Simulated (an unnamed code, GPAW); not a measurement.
## TeWSe (model structure) sheet: optical absorption

Aim: how much light one layer of TeWSe (model structure) absorbs, and at which energies. The cell was made here by substitution or stacking, whether or not such a phase is known. The cell is first relaxed with the unnamed code.

Program: GPAW 26.7.0. Level of theory: DFT, PBE, plane-wave PAW (GPAW data sets), scalar-relativistic, RPA, optical limit. Results are calculated unless marked as measured.

### 1. The structure

The cell holds 3 atoms: 1 W, 1 Te and 1 Se. Its edges and angles: a = 3.429 Å, b = 3.429 Å, c = 30.708 Å, α = 90.0°, β = 90.0°, γ = 120.0°. The Te of the upper face replaced by Se in a single layer of Te2W. Vacuum lies along c. The height across the vacuum is the one that the program set for its solve, not the one typed.

### 2. Relaxation

Spectra hang on bond lengths, so the cell is first brought to its minimum.

This step: DFT, PBE, plane-wave PAW, default files, scalar-relativistic, relaxation (unnamed code).

File input.yaml:

```yaml
crystal:
  lattice:
    - [3.4289019093, 2.9e-09, 0.0]
    - [-1.7144509572, 2.9695161591, 0.0]
    - [0.0, 0.0, 19.58657358]
  atoms:
    - { symbol: W, position: [0.6666666667, 0.3333333333, 0.5] }
    - { symbol: Te, position: [0.0, 0.0, 0.41182941] }
    - { symbol: Se, position: [0.0, 0.0, 0.58817059] }
  periodic: [true, true, false]
kpoints:
  mp_grid: { grid: [8, 8, 1] }
scf:
  occupations: { method: fermi_dirac, width: 0.05 }
hamiltonian:
  xc: pbe
output:
  forces: true
  stress: true
relax:
  f_tol: 0.02
  max_steps: 50
  cell: {}
```

Launch:

```
> dft run input.yaml --threads 1 --pin off --max-ram 4096MiB --backend cpu --events-out ev --progress --plain --runs-dir out
```

Numbers of over 12 decimals in the logs are rounded to 6 here.

Log:

```text
Warning: crystal.periodic: the lattice vector that does not repeat stood 0.000° off the slab's normal, 19.587 Å along it as the deck builds it. The run solves the slab on a vector along the normal, 30.708 Å long, with every atom where it was (on the deck's vector they left 16.13 Å outside them, and the widest stretch free of ions among them is 1.73 Å). A fractional position that the run reports is one of the run's ce [...]
crystal.periodic: the lattice vector that does not repeat stood 0.000° off the slab's normal, 19.587 Å along it as the deck builds it. The run solves the slab on a vector along the normal, 30.708 Å long, with every atom where it was (on the deck's vector they left 16.13 Å outside them, and the widest stretch free of ions among them is 1.73 Å). A fractional position that the run reports is one of the run's cell, which [...]
Engine: dft, aarch64-unknown-linux-gnu
Pseudopotentials: kind: paw
Pseudopotential: W, paw, valence charge 14, recommended cutoff 420 eV (normal), W.paw
Pseudopotential: Te, paw, valence charge 16, recommended cutoff 420 eV (normal), Te.paw
Pseudopotential: Se, paw, valence charge 16, recommended cutoff 420 eV (normal), Se.paw
Functional definition: PBE
  parameter kappa = 0.804
  parameter beta = 0.066725
  exchange = pbe_x(kappa = kappa, mu = beta*pi^2/3)
  correlation = pbe_c(beta = beta)
Crystal: 3 atoms, lattice volume = 312.673 Å³
Basis set: ecut = 420 eV, 6091 PW (Γ), exchange–correlation on 48×48×432 points (8 copies of the dense FFT grid, shifted against one another)
Bands: 28, of which v1, the nominal top of the filled ones, is band 23 counted from 1 (22 counted from 0)
Symmetry: 6 space group operations
Space group: P3m1 (ITA 156), of the structure as read, at distance tolerance 6.8e-5 Å
k-points: 10 of 64 (time reversal used)
Non-local potential: W, projectors of the file, l = 0: 3, l = 1: 2, l = 2: 2, l = 3: 1
Non-local potential: Te, projectors of the file, l = 0: 2, l = 1: 2, l = 2: 2, l = 3: 2
Non-local potential: Se, projectors of the file, l = 0: 2, l = 1: 2, l = 2: 3, l = 3: 1
PAW form: soft (Blöchl's): semilocal exchange-correlation on the pseudo side does not see the compensation charge
PAW one-centre angular grid: W, 590 points (default); XC on 64 Gauss nodes
PAW one-centre angular grid: Te, 590 points (default); XC on 64 Gauss nodes
PAW one-centre angular grid: Se, 590 points (default); XC on 64 Gauss nodes
Initial density: superposition of atomic densities (neutral atoms: chi_scale 0, normalization atom), corrected by the library's trained network
Initial wavefunctions: pseudopotential atomic-orbital guess
Functional: x = pbe(κ = 0.804, μ = 0.219515), c = pbe(β = 0.066725)
SCF iter   1: F=—  HF=-22834.484604 eV  |F-HF|=—  |Δ(HF+E_count)|=         —  Δρ=2.23e-3  dr2=1.39e-2  ethr=1.77e-3  ⟨swp⟩=14.8  Hψ=2019  notcnv=0
preconditioner: auto → Resta (q_TF=auto, 1.982 Å⁻¹)  ε∞=2.2  [insulator: Δε(μ)=1.655 eV  Ē_g=8.136 eV  σ=0.050 eV  W_gap=1.00  n_scr=18 (ndim 8)  ℏωp=8.9 eV  f_vac=0.760  D(μ)=0.00/eV (n_scr^D=0)  ε∞_Penn≈2.2  vacuum switching on, ρ_ref=4.8e-3 e/Å³]
SCF iter   2: F=—  HF=-22834.493278 eV  |F-HF|=—  |Δ(HF+E_count)|=   8.67e-3  Δρ=1.32e-3  dr2=2.53e-2  ethr=3.01e-5  ⟨swp⟩=3.8  Hψ=785  notcnv=0  defer=1
SCF iter   3: F=—  HF=-22834.492988 eV  |F-HF|=—  |Δ(HF+E_count)|=   2.90e-4  Δρ=9.62e-4  dr2=8.60e-3  ethr=3.01e-5  ⟨swp⟩=3.0  Hψ=484  notcnv=0  defer=1
SCF iter   4: F=—  HF=-22834.493533 eV  |F-HF|=—  |Δ(HF+E_count)|=   5.45e-4  Δρ=5.15e-4  dr2=1.83e-3  ethr=1.87e-5  ⟨swp⟩=2.6  Hψ=409  notcnv=0  defer=1
SCF iter   5: F=—  HF=-22834.493590 eV  |F-HF|=—  |Δ(HF+E_count)|=   5.71e-5  Δρ=1.48e-4  dr2=1.00e-4  ethr=3.98e-6  ⟨swp⟩=3.0  Hψ=425  notcnv=0  defer=1
SCF iter   6: F=—  HF=-22834.493618 eV  |F-HF|=—  |Δ(HF+E_count)|=   2.80e-5  Δρ=4.49e-5  dr2=6.35e-6  ethr=2.17e-7  ⟨swp⟩=3.0  Hψ=492  notcnv=0  defer=1
SCF iter   7: F=—  HF=-22834.493594 eV  |F-HF|=—  |Δ(HF+E_count)|=   2.40e-5  Δρ=1.06e-5  dr2=5.25e-7  ethr=1.38e-8  ⟨swp⟩=3.2  Hψ=559  notcnv=0  defer=1
SCF iter   8: F=-22834.493595 eV  HF=-22834.493595 eV  |F-HF|=4.28e-8  |Δ(HF+E_count)|=   8.06e-7  Δρ=3.29e-6  dr2=5.51e-8  ethr=2.17e-10  ⟨swp⟩=8.1  Hψ=1370  notcnv=0
SCF 1 converged in 8 iterations: F = -22834.493595 eV  dr2 = 5.51e-8
  greatest PAW one-centre occupation: 1.000 electrons in one spin orbital (limit 2), on the Se atom at site 2 (counted from 0), in its partial waves of l = 2
relax step   1: F+E_penalty+E_count = -22834.49359507 eV  Δ(F+E_penalty+E_count) = +0.000e0 eV  max|allowed force component| = 3.302e0 eV/Å  Δτ_max = 0.0000 Å  P = +1.983 N/m  Ω = 312.673 Å³  fix = [c, alpha, beta]  reactions: c +0.000 N/m  (8 SCF iters, dr2 threshold 1.00e-7 eV, accepted)
Crystal: 3 atoms, lattice volume = 314.767 Å³
Basis set: ecut = 420 eV, 6115 PW (Γ), exchange–correlation on 48×48×432 points (8 copies of the dense FFT grid, shifted against one another)
Initial density: handed on by an earlier stage of this run
Initial wavefunctions: those handed on with the density
iter 1 solved again at ethr=5.45e-4 eV; its pass at ethr=3.10e-3 eV (dr2=2.51e-1 eV) is discarded
SCF iter   1: F=—  HF=-22834.409509 eV  |F-HF|=—  |Δ(HF+E_count)|=         —  Δρ=5.46e-3  dr2=2.47e-1  ethr=5.45e-4  ⟨swp⟩=1.7  Hψ=2073  notcnv=0
preconditioner: auto → Resta (q_TF=auto, 1.980 Å⁻¹)  ε∞=2.3  [insulator: Δε(μ)=0.989 eV  Ē_g=7.931 eV  σ=0.050 eV  W_gap=1.00  n_scr=18 (ndim 8)  ℏωp=8.9 eV  f_vac=0.754  D(μ)=0.00/eV (n_scr^D=0)  ε∞_Penn≈2.3  vacuum switching on, ρ_ref=4.6e-3 e/Å³]
SCF iter   2: F=—  HF=-22834.426489 eV  |F-HF|=—  |Δ(HF+E_count)|=   1.70e-2  Δρ=4.08e-3  dr2=5.94e-1  ethr=5.36e-4  ⟨swp⟩=4.5  Hψ=539  notcnv=0  recentre
SCF iter   3: F=—  HF=-22834.388637 eV  |F-HF|=—  |Δ(HF+E_count)|=   3.79e-2  Δρ=3.26e-3  dr2=1.00e-1  ethr=5.36e-4  ⟨swp⟩=3.9  Hψ=556  notcnv=0  defer=1
SCF iter   4: F=—  HF=-22834.380610 eV  |F-HF|=—  |Δ(HF+E_count)|=   8.03e-3  Δρ=1.49e-3  dr2=1.23e-2  ethr=2.18e-4  ⟨swp⟩=3.0  Hψ=454  notcnv=0  defer=1
SCF iter   5: F=—  HF=-22834.380058 eV  |F-HF|=—  |Δ(HF+E_count)|=   5.52e-4  Δρ=3.63e-4  dr2=3.37e-4  ethr=2.67e-5  ⟨swp⟩=2.3  Hψ=405  notcnv=0  defer=1
SCF iter   6: F=—  HF=-22834.380076 eV  |F-HF|=—  |Δ(HF+E_count)|=   1.82e-5  Δρ=9.59e-5  dr2=4.22e-5  ethr=7.32e-7  ⟨swp⟩=3.4  Hψ=547  notcnv=0  defer=1
SCF iter   7: F=—  HF=-22834.380071 eV  |F-HF|=—  |Δ(HF+E_count)|=   5.40e-6  Δρ=2.39e-5  dr2=2.20e-6  ethr=9.18e-8  ⟨swp⟩=2.5  Hψ=404  notcnv=0  defer=1
[...]
SCF iter   1: F=—  HF=-22834.699465 eV  |F-HF|=—  |Δ(HF+E_count)|=         —  Δρ=2.68e-3  dr2=5.04e-2  ethr=1.15e-4  ⟨swp⟩=2.6  Hψ=1900  notcnv=0
preconditioner: auto → Resta (q_TF=auto, 1.980 Å⁻¹)  ε∞=2.3  [insulator: Δε(μ)=1.566 eV  Ē_g=7.927 eV  σ=0.050 eV  W_gap=1.00  n_scr=18 (ndim 8)  ℏωp=8.9 eV  f_vac=0.757  D(μ)=0.00/eV (n_scr^D=0)  ε∞_Penn≈2.3  vacuum switching on, ρ_ref=4.6e-3 e/Å³]
SCF iter   2: F=—  HF=-22834.701576 eV  |F-HF|=—  |Δ(HF+E_count)|=   2.11e-3  Δρ=1.91e-3  dr2=1.00e-1  ethr=1.10e-4  ⟨swp⟩=3.9  Hψ=520  notcnv=0
SCF iter   3: F=—  HF=-22834.693727 eV  |F-HF|=—  |Δ(HF+E_count)|=   7.85e-3  Δρ=1.17e-3  dr2=1.06e-2  ethr=1.10e-4  ⟨swp⟩=3.4  Hψ=501  notcnv=0
SCF iter   4: F=—  HF=-22834.693053 eV  |F-HF|=—  |Δ(HF+E_count)|=   6.74e-4  Δρ=6.53e-4  dr2=3.86e-3  ethr=2.30e-5  ⟨swp⟩=2.9  Hψ=471  notcnv=0
SCF iter   5: F=—  HF=-22834.692658 eV  |F-HF|=—  |Δ(HF+E_count)|=   3.95e-4  Δρ=1.85e-4  dr2=8.24e-5  ethr=8.39e-6  ⟨swp⟩=2.8  Hψ=421  notcnv=0  defer=1
SCF iter   6: F=—  HF=-22834.692645 eV  |F-HF|=—  |Δ(HF+E_count)|=   1.22e-5  Δρ=6.76e-5  dr2=3.09e-5  ethr=1.79e-7  ⟨swp⟩=4.2  Hψ=582  notcnv=0  defer=1
SCF iter   7: F=—  HF=-22834.692643 eV  |F-HF|=—  |Δ(HF+E_count)|=   2.04e-6  Δρ=1.73e-5  dr2=3.30e-6  ethr=6.73e-8  ⟨swp⟩=2.6  Hψ=384  notcnv=0  defer=1
SCF iter   8: F=—  HF=-22834.692634 eV  |F-HF|=—  |Δ(HF+E_count)|=   9.74e-6  Δρ=8.81e-6  dr2=7.70e-7  ethr=7.18e-9  ⟨swp⟩=2.7  Hψ=478  notcnv=0  defer=1
SCF iter   9: F=—  HF=-22834.692634 eV  |F-HF|=—  |Δ(HF+E_count)|=   4.91e-8  Δρ=1.14e-6  dr2=8.29e-9  ethr=1.67e-9  ⟨swp⟩=2.8  Hψ=389  notcnv=0  defer=1
SCF iter  10: F=—  HF=-22834.692634 eV  |F-HF|=—  |Δ(HF+E_count)|=   3.07e-9  Δρ=2.92e-7  dr2=3.74e-10  ethr=1.80e-11  ⟨swp⟩=3.9  Hψ=602  notcnv=0  defer=1
SCF iter  11: F=-22834.692634 eV  HF=-22834.692634 eV  |F-HF|=1.02e-10  |Δ(HF+E_count)|=  7.86e-10  Δρ=5.57e-8  dr2=1.42e-11  ethr=1.00e-12  ⟨swp⟩=9.1  Hψ=2087  notcnv=0
SCF 3 converged in 11 iterations: F = -22834.692634 eV  dr2 = 1.42e-11
relax step   3: F+E_penalty+E_count = -22834.69263365 eV  Δ(F+E_penalty+E_count) = -1.990e-1 eV  max|allowed force component| = 5.620e-1 eV/Å  Δτ_max = 0.0958 Å  P = -0.961 N/m  Ω = 315.228 Å³  energy of the carried Pulay correction = -1.108e-4 eV  fix = [c, alpha, beta]  reactions: c -0.000 N/m  (11 SCF iters, accepted)
[...]
relax step   4: F+E_penalty+E_count = -22834.70492438 eV  Δ(F+E_penalty+E_count) = -1.229e-2 eV  max|allowed force component| = 1.511e-1 eV/Å  Δτ_max = 0.0321 Å  P = -0.297 N/m  Ω = 315.929 Å³  energy of the carried Pulay correction = -1.410e-4 eV  fix = [c, alpha, beta]  reactions: c -0.000 N/m  (7 SCF iters, dr2 threshold 3.00e-7 eV, accepted)
[...]
relax step   5: F+E_penalty+E_count = -22834.70598607 eV  Δ(F+E_penalty+E_count) = -1.062e-3 eV  max|allowed force component| = 5.134e-2 eV/Å  Δτ_max = 0.0087 Å  P = +0.074 N/m  Ω = 313.762 Å³  energy of the carried Pulay correction = -4.734e-5 eV  fix = [c, alpha, beta]  reactions: c +0.000 N/m  (7 SCF iters, dr2 threshold 3.00e-7 eV, accepted)
[...]
relax step   6: F+E_penalty+E_count = -22834.70606119 eV  Δ(F+E_penalty+E_count) = -7.512e-5 eV  max|allowed force component| = 3.485e-4 eV/Å  Δτ_max = 0.0020 Å  P = -0.002 N/m  Ω = 314.213 Å³  energy of the carried Pulay correction = -6.688e-5 eV  fix = [c, alpha, beta]  reactions: c -0.000 N/m  (5 SCF iters, dr2 threshold 1.65e-7 eV, accepted)
Initial wavefunctions: pseudopotential atomic-orbital guess (no wavefunctions were taken with the density)
iter 1 solved again at ethr=1.13e-7 eV; its pass at ethr=3.10e-3 eV (dr2=5.19e-5 eV) is discarded
SCF iter   1: F=—  HF=-22834.704354 eV  |F-HF|=—  |Δ(HF+E_count)|=         —  Δρ=6.62e-5  dr2=3.88e-7  ethr=1.13e-7  ⟨swp⟩=6.8  Hψ=3239  notcnv=0
preconditioner: auto → Resta (q_TF=auto, 1.981 Å⁻¹)  ε∞=2.2  [insulator: Δε(μ)=1.651 eV  Ē_g=8.033 eV  σ=0.050 eV  W_gap=1.00  n_scr=18 (ndim 8)  ℏωp=8.9 eV  f_vac=0.758  D(μ)=0.00/eV (n_scr^D=0)  ε∞_Penn≈2.2  vacuum switching on, ρ_ref=4.7e-3 e/Å³]
SCF iter   2: F=—  HF=-22834.705446 eV  |F-HF|=—  |Δ(HF+E_count)|=   1.09e-3  Δρ=3.31e-5  dr2=1.79e-7  ethr=8.44e-10  ⟨swp⟩=4.5  Hψ=738  notcnv=0
SCF iter   3: F=—  HF=-22834.705964 eV  |F-HF|=—  |Δ(HF+E_count)|=   5.18e-4  Δρ=1.25e-5  dr2=6.63e-7  ethr=3.88e-10  ⟨swp⟩=4.0  Hψ=529  notcnv=0  recentre
SCF iter   4: F=—  HF=-22834.706116 eV  |F-HF|=—  |Δ(HF+E_count)|=   1.51e-4  Δρ=1.54e-6  dr2=6.92e-9  ethr=3.88e-10  ⟨swp⟩=3.3  Hψ=406  notcnv=0
SCF iter   5: F=—  HF=-22834.706123 eV  |F-HF|=—  |Δ(HF+E_count)|=   7.73e-6  Δρ=3.41e-7  dr2=1.96e-9  ethr=1.50e-11  ⟨swp⟩=3.7  Hψ=517  notcnv=0
SCF iter   6: F=—  HF=-22834.706123 eV  |F-HF|=—  |Δ(HF+E_count)|=   6.17e-7  Δρ=2.77e-7  dr2=2.28e-10  ethr=4.27e-12  ⟨swp⟩=2.7  Hψ=369  notcnv=0
SCF iter   7: F=—  HF=-22834.706123 eV  |F-HF|=—  |Δ(HF+E_count)|=   5.20e-7  Δρ=8.66e-8  dr2=1.94e-11  ethr=1.00e-12  ⟨swp⟩=3.2  Hψ=429  notcnv=0
SCF iter   8: F=-22834.706123 eV  HF=-22834.706123 eV  |F-HF|=8.14e-9  |Δ(HF+E_count)|=   1.16e-7  Δρ=2.08e-8  dr2=1.33e-12  ethr=1.00e-12  ⟨swp⟩=9.9  Hψ=1626  notcnv=0
SCF 7 converged in 8 iterations: F = -22834.706123 eV  dr2 = 1.33e-12
relax step   7: F+E_penalty+E_count = -22834.70612348 eV  Δ(F+E_penalty+E_count) = -6.228e-5 eV  max|allowed force component| = 3.754e-4 eV/Å  Δτ_max = 0.0000 Å  P = -0.003 N/m  Ω = 314.213 Å³  fix = [c, alpha, beta]  reactions: c -0.000 N/m  stress off target by 2.64e-3 N/m on what of the cell is left free  SCF on the basis re-selected at this cell (its energy is not comparable with the rows above)  (8 SCF iters)
basis re-selected at this cell: Δ(F+E_penalty+E_count) = -6.228e-5 eV, ΔP = -0.000 N/m vs the last step (what re-selecting the basis moved, of the pressure what is left beyond the Pulay correction that the steps carried, after the strain that the cell walked since its last selection, with what the two solves' SCF thresholds leave and, on support functions, any second-order correction that the steps lacked; it is no m [...]
SCF converged after 8 iterations
Free energy (F): -22834.706123 eV
Harris-Foulkes:  -22834.706123 eV  (|F-HF|=8.14e-9)
Internal energy: -22834.706123 eV  (E = F + TS)
E sigma→0 (E₀):  -22834.706123 eV
Entropy (-TS):   -0.000000 eV (-0.000 meV/atom)
Fermi energy:    -4.243200 eV
--- Per-component energies (eV) ---
  E_band       = -1530.944886
  E_kinetic    = 749.584891
  E_local      = -114645.705573  (includes V_loc(G=0)·N_el)
  E_nonlocal   = -903.950362
  E_hartree    = 56998.926007
  E_xc         = -495.329337
  E_vxc        = -441.035268  (∫ρ·V_xc dr)
  E_paw        = -15137.142009  (= ΣΔE_a)
  E_vpaw       = -287.689901  (= ΣTr[D̂ρ^β])
  E_aug_tail   = -0.000832  (compensation charges beyond the density's cutoff)
  E_ewald      = 50598.911092
  E_smearing   = -0.000000  (= −TS)
  E_closure    = -0.000000  (closes the sum)
  Σ components = -22834.706123   (vs F -22834.706123, Δ=0.00e0)
--- Forces (eV/Å), atoms counted from 1 ---
  atom   1  W     -0.00000000     0.00000000     0.00006451
  atom   2  Te     0.00000000    -0.00000000     0.00031064
  atom   3  Se     0.00000000    -0.00000000    -0.00037554
  max |Σ_I F_I| component: 3.92e-7 eV/Å
--- 2D stress c σ (N/m, compression-positive) ---
       -0.002638      -0.000000      -0.000000
        0.000000      -0.002638      -0.000000
       -0.000000      -0.000000      -0.000000
  P = ½ c Tr σ = -0.0026 N/m
--- Relaxed structure (6 steps of the walk, 5 accepted, 1 SCFs on fresh bases) ---
  F+E_penalty+E_count = -22834.70612348 eV   max|allowed force component| = 3.754e-4 eV/Å   (the final SCF, on the basis selected at the relaxed cell)
  cell:  # Å, volume = 314.2128 Å³
    - [3.437336, 2.9294312790382423e-9, 0]
    - [-1.718668, 2.976820, 0]
    - [0, 0, 30.707839]
  atoms:
    - { symbol: W, position: [0.666667, 0.333333, 0.321620] }
    - { symbol: Te, position: [1.2335811382928863e-17, 2.0559685648985348e-18, 0.260640] }
    - { symbol: Se, position: [1.2335811382928863e-17, 2.0559685648985348e-18, 0.374495] }
```

The job ended after 48 s (1 thread of Arm Neoverse V2, shared host; peak memory 0.49 GiB).

With the open boundary the program solves in a cell lengthened to 30.7 Å along the normal; volumes below are of that cell.

Relaxation path:

| step | energy less that of the first step (eV) | largest force component (eV/Å) | volume (Å³) |
| --- | --- | --- | --- |
| 1 | 0.0000 | 3.3019 | 312.67 |
| 2 | 0.1135 | 3.4396 | 314.77 |
| 3 | -0.1990 | 0.5620 | 315.23 |
| 4 | -0.2113 | 0.1511 | 315.93 |
| 5 | -0.2124 | 0.0513 | 313.76 |
| 6 | -0.2125 | 0.0003 | 314.21 |
| 7* | -0.2125 | 0.0004 | 314.21 |

Relaxation steps marked * repeat the geometry before them on a plane-wave basis chosen anew for their cell, so energy and pressure can jump there. Relaxation step 2 was tried and not accepted.

The run keeps the 6 symmetry operations that it works with, so distortions that break them were not tested.

```
cell as run  before  after  change
      a (Å)   3.429  3.437  +0.2 %
      b (Å)   3.429  3.437  +0.2 %
```

The atoms that moved most (Å, along periodic axes as changes of fractional coordinates times the final cell, across vacuum about the mean position):

| atom | dx | dy | dz | length |
| --- | --- | --- | --- | --- |
| W1 | 0.000 | 0.000 | 0.083 | 0.083 |
| Te2 | 0.000 | 0.000 | -0.063 | 0.063 |
| Se3 | 0.000 | 0.000 | -0.020 | 0.020 |

Final coordinates:

```xyz
3
Lattice="3.4373 0.0000 0.0000 -1.7187 2.9768 0.0000 0.0000 0.0000 30.7078" Properties=species:S:1:pos:R:3
W     1.7187    0.9923    9.8762
Te    0.0000    0.0000    8.0037
Se    0.0000    0.0000   11.4999
```

The relaxation ends with a largest force component of 3.8e-4 eV/Å.

(Continued in part 2 of 2.)

[Machine, clock and banner lines and Python warnings are left out of the logs.]

[Logs are printed without paths, hosts, clocks, repeated set-up lines and the standing remarks that a program may print on its own settings, such as how far it seeks lower states.]

[Hosts, paths, dates, database ids (printed as entryN), source tags and the programs' standing remarks are cut or masked in the printed files.]
